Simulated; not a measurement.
# Optical spectrum of GaAs, level by level

Aim: to see which settings the spectrum of GaAs depends on, and what each costs.

Program: an electronic-structure code. Level of theory: DFT, PBE, plane-wave PAW, default files, scalar-relativistic, independent-particle optical response without local fields. Results are calculated unless marked as measured.

## (1) The structure

It takes space group F-43m (No. 216, cubic). The conventional cell has a = 5.654 Å, b = 5.654 Å, c = 5.654 Å, α = 90.00°, β = 90.00°, γ = 90.00°. As has 4 Ga at 2.45 Å nearest. Ga has 4 As at 2.45 Å nearest. Farther neighbours are not listed.

## (2) Spectrum

The spectrum is a sum over vertical transitions between filled and empty bands at the fixed density, so many empty bands are needed.

input.yaml reads:

```yaml
crystal:
  lattice:
    - [0.0, 2.82685, 2.82685]
    - [2.82685, 0.0, 2.82685]
    - [2.82685, 2.82685, 0.0]
  atoms:
    - { symbol: As, position: [0.75, 0.75, 0.75] }
    - { symbol: Ga, position: [0.0, 0.0, 0.0] }
kpoints:
  mp_grid: { grid: [7, 7, 7] }
scf:
  occupations: { method: fixed }
hamiltonian:
  xc: pbe
  pseudopotentials: { kind: paw }
output:
  optics:
    e_range: [0, 20]
    de: 0.05
    sigma: 0.1
    nscf_kmesh: { grid: [10, 10, 10] }
    bands: { spectra_wanted_up_to: 20 }
```

Command:

```console
> dft run input.yaml --threads 4 --pin off --max-ram 8192MiB --backend cpu --events-out ev --progress --plain --runs-dir out
```

Numbers of over 12 decimals in the logs are rounded to 6 here.

The log of the run:

```text
[...]
Crystal: 2 atoms, lattice volume = 45.179 Å³
Basis set: ecut = 420 eV, 893 PW (Γ)
Bands: 18, of which v1, the nominal top of the filled ones, is band 14 counted from 1 (13 counted from 0)
[...]
Space group: F-43m (ITA 216), of the structure as read, at distance tolerance 3.6e-5 Å
k-points: 20 of 343 (time reversal used)
[...]
preconditioner: auto → none  [insulator: Δε(μ)=0.507 eV  Ē_g=15.484 eV  n_scr=14 (ndim 8)  ℏωp=23.4 eV  f_vac=0.086  ε∞_Penn≈3.3]
[...]
SCF 1 converged in 8 iterations: F = -8639.828238 eV  dr2 = 8.41e-12
[...]
SCF converged after 8 iterations
Free energy (F): -8639.828238 eV
[...]
Fermi energy:    8.186365 eV
[...]
(head of the table of spectra)
# eps_inf(xx yy zz) = 14.193111 14.193111 14.193111
# eps_inf_bands = all
# eps_inf_summed_bands(xx yy zz) = 14.136265 14.136265 14.136265
# eps_inf_completed(xx yy zz) = 14.193111 14.193111 14.193111
# k_sum = mesh_cells
# eps2_relative_error = 0.0030
# eps_inf_relative_error = 0.0037
# f_sum_n_eff(xx yy zz) = 10.369122 10.369122 10.369122 of n_electrons = 28.000000
# f_sum_n_eff_momentum_only(xx yy zz) = 8.968035 8.968035 8.968035
# n_bands = 38
# n_bands_set_by = photon_energy
# valid_up_to_ev = 31.140421
# evaluated_top_ev = 75.250000
# all_electron_strengths = true
# band_completion = completed
# lanczos_steps = 7
# wanted_up_to_ev = 20.000000
# change_inside_cells = 0.0001 (estimated)
```

Elapsed: 12 s, on 4 threads of Arm Neoverse V1, shared host; peak memory 0.7 GiB.

This step gave:

| Item | Value |
| --- | --- |
| electronic dielectric constant ε∞, mean over x, y and z (by symmetry where fewer were run) | 14.19 |
| absorption onset, first axis (α over 10⁴ cm⁻¹, or the direct gap if that lies higher) | 0.6953 eV |
| main peak of Im epsilon, first axis | 4.241 eV |
| centre of weight of the strongest loss peak in the window | 15.76 eV |
| photocurrent from vertical transitions in a film 500 nm thick on a perfect mirror (two passes), AM1.5G, no front reflection, all carriers collected | 58.83 mA/cm² |
| least direct gap on the mesh | 0.5148 eV |
| bands summed | 38 |
| spectra valid up to | 31.14 eV |
| program's estimate of the k-sum error in Im epsilon | 0.3 % |
| electrons in the f-sum | 10.37 |

The Im ε, any direction has structure finer than the step of the table below, so its rows give means over 0.5 eV, whole bins alone (the curve runs from 0 to 20 eV). Peaks (eV: height): 2.25: 17.2, 4.25: 38.5.

Im ε, any direction against photon energy; means over each step:

photon energy (eV), Im ε, any direction and a bar:
```
      0.5        0.5 
      1.0        1.6 ##
      1.5        2.4 ###
      2.0        8.1 ##########
      2.5       14.8 ##################
      3.0       11.3 #############
      3.5       11.8 ##############
      4.0       25.0 ##############################
      4.5       22.1 ##########################
      5.0       11.7 ##############
      5.5       10.1 ############
      6.0        8.3 ##########
      6.5        5.4 ######
      7.0        3.9 ####
      7.5        2.9 ###
      8.0        2.4 ###
      8.5        2.3 ###
      9.0        1.9 ##
      9.5        1.5 ##
     10.0        1.2 #
     10.5        1.0 #
     11.0        0.9 #
     11.5        0.7 #
     12.0        0.6 
     12.5        0.5 
     13.0        0.4 
     13.5        0.4 
     14.0        0.4 
     14.5        0.3 
     15.0        0.3 
     15.5        0.3 
     16.0        0.2 
     16.5        0.2 
     17.0        0.3 
     17.5        0.2 
     18.0        0.2 
     18.5        0.2 
     19.0        0.3 
     19.5        0.2
```

## (3) Spin-orbit coupling

Spin-orbit coupling splits p, d and f bands, most on heavy atoms, and doubles the states to solve for.

This step: DFT, PBE, plane-wave PAW, default files, with spin-orbit coupling, independent-particle optical response without local fields.

Changes to input.yaml since step 2:

```diff
@@ -14,3 +14,6 @@
   xc: pbe
-  pseudopotentials: { kind: paw }
+  pseudopotentials: { kind: paw_fr }
+magnetization:
+  noncollinear: true
+  spin_orbit: true
 output:
```

The log of the run:

```text
[...]
Crystal: 2 atoms, lattice volume = 45.179 Å³
Basis set: ecut = 420 eV, 893 PW (Γ)
Bands: 36, of which v1, the nominal top of the filled ones, is band 28 counted from 1 (27 counted from 0)
[...]
k-points: 20 of 343 (time reversal used)
[...]
SCF 1 converged in 10 iterations: F = -8640.035950 eV  dr2 = 5.95e-13
[...]
SCF converged after 10 iterations
Magnetization: |M| = 0.0000 μB,  M = (+0.0000, +0.0000, +0.0000) μB
[...]
Free energy (F): -8640.035950 eV
[...]
Fermi energy:    8.295899 eV
[...]
(head of the table of spectra)
# eps_inf(xx yy zz) = 14.307296 14.307296 14.307296
# eps_inf_bands = all
# eps_inf_summed_bands(xx yy zz) = 14.249173 14.249173 14.249173
# eps_inf_completed(xx yy zz) = 14.307296 14.307296 14.307296
# k_sum = mesh_cells
# eps2_relative_error = 0.0026
# eps_inf_relative_error = 0.0037
# f_sum_n_eff(xx yy zz) = 10.265276 10.265276 10.265276 of n_electrons = 28.000000
# f_sum_n_eff_momentum_only(xx yy zz) = 8.928373 8.928373 8.928373
# n_bands = 74
# n_bands_set_by = photon_energy
# valid_up_to_ev = 29.451741
# evaluated_top_ev = 71.450000
# all_electron_strengths = true
# band_completion = completed
# lanczos_steps = 7
# wanted_up_to_ev = 20.000000
# change_inside_cells = 0.0001 (estimated)
```

It took 75 s on 4 threads; peak memory 1.4 GiB; 4.9 min of CPU time.

Read-outs, printed or worked out from the files:

| Item | Value |
| --- | --- |
| electronic dielectric constant ε∞, mean over x, y and z (by symmetry where fewer were run) | 14.31 |
| absorption onset, first axis (α over 10⁴ cm⁻¹, or the direct gap if that lies higher) | 0.6959 eV |
| centre of weight of the strongest loss peak in the window | 15.75 eV |
| photocurrent from vertical transitions in a film 500 nm thick on a perfect mirror (two passes), AM1.5G, no front reflection, all carriers collected | 59.35 mA/cm² |
| least direct gap on the mesh | 0.4069 eV |
| bands summed | 74 |
| spectra valid up to | 29.45 eV |
| program's estimate of the k-sum error in Im epsilon | 0.26 % |
| electrons in the f-sum | 10.27 |

The Im ε has structure finer than the step of the table below, so its rows give means over 0.5 eV, whole bins alone (the curve runs from 0 to 20 eV). Peaks (eV: height): base run 2.25: 17.2, 4.25: 38.5; spin-orbit coupling 2.35: 16.0, 4.25: 38.3.

The runs together. Im ε against photon energy; means over each step:

```csv
photon energy (eV),base run,spin-orbit coupling
0.5,0.450,0.603
1.0,1.59,1.57
1.5,2.38,2.42
2.0,8.12,8.35
2.5,14.8,14.5
3.0,11.3,11.3
3.5,11.8,12.1
4.0,25.0,24.7
4.5,22.1,22.1
5.0,11.7,11.7
5.5,10.1,10.2
6.0,8.31,8.07
6.5,5.44,5.48
7.0,3.88,3.90
7.5,2.91,2.92
8.0,2.35,2.36
8.5,2.32,2.33
9.0,1.92,1.92
9.5,1.47,1.48
10.0,1.21,1.20
10.5,1.04,1.05
11.0,0.872,0.875
11.5,0.678,0.681
12.0,0.554,0.555
12.5,0.479,0.481
13.0,0.446,0.447
13.5,0.409,0.410
14.0,0.356,0.356
14.5,0.301,0.300
15.0,0.267,0.268
15.5,0.264,0.265
16.0,0.242,0.246
16.5,0.234,0.235
17.0,0.257,0.254
17.5,0.231,0.229
18.0,0.199,0.201
18.5,0.185,0.193
19.0,0.251,0.239
19.5,0.215,0.223
```

ε∞ goes from 14.2 to 14.3, the least direct gap goes from 0.515 to 0.407 eV, the onset hardly moves (0.6953 to 0.6959 eV) and the main peak stays at 4.24 eV, at 6.2 times the base run's time.

## (4) Static response with local fields, r2SCAN

Perturbation theory gives the static response with local fields and the functional's kernel, and it needs no empty bands.

This step: DFT, r2SCAN, plane-wave PAW, default files, scalar-relativistic, static field response by perturbation theory with local fields.

input.yaml, the sections that differ from step 3:

```yaml
hamiltonian:
  xc: r2scan
  pseudopotentials: { kind: paw }
dielectric: {}
# crystal, kpoints, scf: as in step 3
# magnetization: removed
# output: removed
```

The log of the run:

```text
[...]
Crystal: 2 atoms, lattice volume = 45.179 Å³
Basis set: ecut = 500 eV, 1139 PW (Γ), exchange–correlation on 120×120×120 points (64 copies of the dense FFT grid, shifted against one another)
Bands: 18, of which v1, the nominal top of the filled ones, is band 14 counted from 1 (13 counted from 0)
[...]
k-points: 64 of 343 (irreducible under 4 space group operations, time reversal used)
[...]
SCF 1 converged in 8 iterations: F = -8655.749192 eV  dr2 = 3.33e-11
[...]
DFPT response loops at Γ: preconditioner auto → none (the input reference at scf.mixing.eps_inf says where Resta's filter doesn't serve); β = 0.50; Broyden in place of MSR1
[...]
Bands: 15, of which v1, the nominal top of the filled ones, is band 14 counted from 1 (13 counted from 0)
k-points: 110
[...]
SCF 1 converged in 4 iterations: F = -8655.755560 eV  dr2 = 2.78e-8
[...]
SCF converged after 8 iterations
Free energy (F): -8655.749192 eV
[...]
Fermi energy:    7.939840 eV
[...]
ε∞ (high-frequency dielectric tensor):
[...]
solved inside a basis spanned on kpoints, on 10×10×10 k-points transformed towards the longest dipole: ε∞ is read to err by 3.4e-2, Z* by 1.6e-2 e (field_mesh: kpoints solves on kpoints); Z* is corrected for what the basis lacks
```

It took 43 s on 4 threads; peak memory 1 GiB.

Numbers from this step:

| Property | Result |
| --- | --- |
| electronic dielectric constant ε∞, mean over x, y and z (by symmetry where fewer were run) | 11.52 |

ε∞ with local fields:

```
11.52  0.00  0.00
 0.00 11.52  0.00
 0.00  0.00 11.52
```

Diagonal elements. Born, by row:

```csv
atom,Z*xx (e),Z*yy (e),Z*zz (e)
As1,-2.134,-2.134,-2.134
Ga2,2.134,2.134,2.134
```

The ε∞ with local fields is isotropic, 11.52.

## (5) All-electron LAPW

An all-electron basis checks the pseudopotential approximation; it sums at mesh points, without interpolation.

This step: DFT, PBE, all-electron LAPW, scalar-relativistic, independent-particle optical response without local fields.

input.yaml, the sections that differ from step 4:

```yaml
hamiltonian:
  xc: pbe
  pseudopotentials: { kind: all_electron, lapw: {} }
output:
  optics:
    e_range: [0, 20]
    de: 0.05
    sigma: 0.1
    nscf_kmesh: { grid: [12, 12, 12] }
    bands: { spectra_wanted_up_to: 20 }
# crystal, kpoints, scf: as in step 4
# dielectric: removed
```

The log of the run:

```text
[...]
Crystal: 2 atoms, lattice volume = 45.179 Å³
Basis set: ecut = 367.456565 eV, 725 PW (Γ), exchange–correlation at level 2
Bands: 27, of which v1, the nominal top of the filled ones, is band 22 counted from 1 (21 counted from 0)
[...]
k-points: 20 of 343 (time reversal used)
[...]
SCF 1 converged in 9 iterations: F = -114424.445487 eV  dr2 = 3.36e-12
[...]
SCF converged after 9 iterations
Free energy (F): -114424.445487 eV
[...]
Fermi energy:    9.355959 eV
[...]
(head of the table of spectra)
# eps_inf(xx yy zz) = 18.209072 18.209072 18.209072
# eps_inf_bands = summed_not_served
# eps_inf_summed_bands(xx yy zz) = 18.209072 18.209072 18.209072
# eps_inf_relative_error = 0.3181
# f_sum_n_eff(xx yy zz) = 12.613722 12.613722 12.613722 of n_electrons = 44.000000
# n_bands = 60
# n_bands_set_by = photon_energy
# valid_up_to_ev = 41.149407
# evaluated_top_ev = 232.850000
```

Wall time 20 s (4 threads); peak memory 0.51 GiB.

Read-outs, printed or worked out from the files:

```
electronic dielectric constant ε∞, mean over x, y and z (by symmetry where fewer were run) : 18.21
centre of weight of the strongest loss peak in the window                                  : 16.01 eV
least direct gap on the mesh                                                               : 0.5202 eV
bands summed                                                                               : 60
spectra valid up to                                                                        : 41.15 eV
electrons in the f-sum                                                                     : 12.61
```

The sum runs over mesh points 0.16 Å⁻¹ apart with no interpolation, so peaks are partly noise of the mesh and static values carry its error.

The Im ε has structure finer than the step of the table below, so its rows give means over 0.5 eV, whole bins alone (the curve runs from 0 to 20 eV). Peaks (eV: height): base run 2.25: 17.2, 4.25: 38.5; all-electron LAPW 0.50: 18.8, 1.45: 9.86, 2.10: 27.6, 3.10: 15.7, 4.20: 34.2, 4.70: 27.1, 5.70: 12.1.

The runs together. The Im ε by photon energy; means over each step:

```
photon energy (eV)  base run  all-electron LAPW
               0.5     0.450               6.94
               1.0      1.59            0.00991
               1.5      2.38               3.69
               2.0      8.12               13.0
               2.5      14.8               9.53
               3.0      11.3               12.4
               3.5      11.8               12.0
               4.0      25.0               27.4
               4.5      22.1               17.5
               5.0      11.7               15.2
               5.5      10.1               9.09
               6.0      8.31               6.33
               6.5      5.44               8.10
               7.0      3.88               2.97
               7.5      2.91               2.75
               8.0      2.35               2.14
               8.5      2.32               2.53
               9.0      1.92               2.04
               9.5      1.47               1.40
              10.0      1.21               1.07
              10.5      1.04               1.21
              11.0     0.872              0.755
              11.5     0.678              0.715
              12.0     0.554              0.554
              12.5     0.479              0.490
              13.0     0.446              0.404
              13.5     0.409              0.461
              14.0     0.356              0.313
              14.5     0.301              0.322
              15.0     0.267              0.270
              15.5     0.264              0.247
              16.0     0.242              0.233
              16.5     0.234              0.247
              17.0     0.257              0.267
              17.5     0.231              0.224
              18.0     0.199              0.200
              18.5     0.185              0.194
              19.0     0.251              0.225
              19.5     0.215              0.237
```

ε∞ goes from 14.2 to 18.2, the least direct gap goes from 0.515 to 0.520 eV and the centre of weight of the strongest loss peak goes from 15.8 to 16.0 eV, at 1.7 times the base run's time. This run lacks the estimate for the higher bands; the summed bands alone gave 14.1 in the other. Part of this change is the error of a sum at mesh points without interpolation, not the method.

[end of part 1 of 2]

[Logs are printed without paths, hosts, clocks, repeated set-up lines and the standing remarks that a program may print on its own settings, such as how far it seeks lower states.]

[Hosts, paths, dates, database ids (printed as entryN), source tags and the programs' standing remarks are cut or masked in the printed files.]
